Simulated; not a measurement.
In doubt: masses and optical values from hybrid runs of this build are listed as unsure (in some of the runs), which bears on the screening that GW takes from such a start.

Consider Bi2Te2PbS2 (R-3m).

Symmetry: R-3m, No. 166, trigonal system. The conventional cell has a = 4.270 Å, b = 4.270 Å, c = 40.413 Å, α = 90.00°, β = 90.00°, γ = 120.00°. Bi has 3 S at 3.02 Å and 3 Te at 3.04 Å nearest. Nearest to Te lie 3 Bi at 3.04 Å. Pb has 6 S at 2.99 Å nearest. Nearest to S lie 3 Pb at 2.99 Å and 3 Bi at 3.02 Å. Farther neighbours and most contacts between anions are not listed.

```yaml
crystal:
  lattice:
    - [2.13505, 1.23267, 13.47096]
    - [-2.13505, 1.23267, 13.47096]
    - [0.00000, -2.46534, 13.47096]
  atoms:
    - { symbol: Bi, position: [0.58139, 0.58139, 0.58139] }
    - { symbol: Bi, position: [0.41861, 0.41861, 0.41861] }
    - { symbol: Te, position: [0.87066, 0.87066, 0.87066] }
    - { symbol: Te, position: [0.12934, 0.12934, 0.12934] }
    - { symbol: Pb, position: [0.00000, 0.00000, 0.00000] }
    - { symbol: S, position: [0.29134, 0.29134, 0.29134] }
    - { symbol: S, position: [0.70866, 0.70866, 0.70866] }
```

The cell and positions come from the Crystallography Open Database and are kept as given unless a step says otherwise. Spin-orbit coupling is left out unless a run names it. PAW set soft_2, made with PBE.

Gaps computed with an electronic-structure code without a self-energy: HSE06 0.73 eV and r2SCAN 0.58 eV.

Q: Estimate the G0W0@HSE06 gap with 4×4×4 mesh, 1265 empty bands, screening to 190 eV, default PAW files.

About 0.82 eV: on its mesh the run moves the gap from 0.73 eV by +0.09 eV. Among the scalar-relativistic levels given, HSE06 is nearest (−0.09 eV). Bands and cutoff are finite, so the gap is not at the basis limit. The miss can reach some tenths of an eV and take either sign; the mesh is an error of its own. The many-body steps are scalar-relativistic: spin-orbit coupling is not in them.

Measured cost of the runs behind these results (Bi2Te2PbS2, 7 atoms), all on 1 × NVIDIA H100 80GB HBM3 (shared by up to 3 runs) with 3 threads of AMD EPYC 7R13 (Zen 3), shared host:

| run | level | k-mesh | cutoff | empty bands | screening cutoff | frequencies | wall time |
| --- | --- | --- | --- | --- | --- | --- | --- |
| SCF and bands | HSE06 | 4×4×4 | 420 eV | – | – | – | 76 s |
| SCF and bands | r2SCAN | 6×6×6 | 500 eV | – | – | – | 12 s |
| G0W0 | HSE06 | 4×4×4 | 420 eV | 1265 | 190 eV | contour deformation | 6.9 min |

[Paths, hosts, dates, memory and timing lines, banners, echoed tables and standing remarks are left out of the program output.]

[Logs are printed without paths, hosts, clocks, repeated set-up lines and the standing remarks that a program may print on its own settings, such as how far it seeks lower states.]

[Runs of the session that timed out or met a known fault of the program may be left out.]

[Cells called generated may have been cut or substituted from an entry of the Crystallography Open Database or the Materials Project.]

[Hosts, paths, dates, database ids (printed as entryN), source tags and the programs' standing remarks are cut or masked in the printed files.]
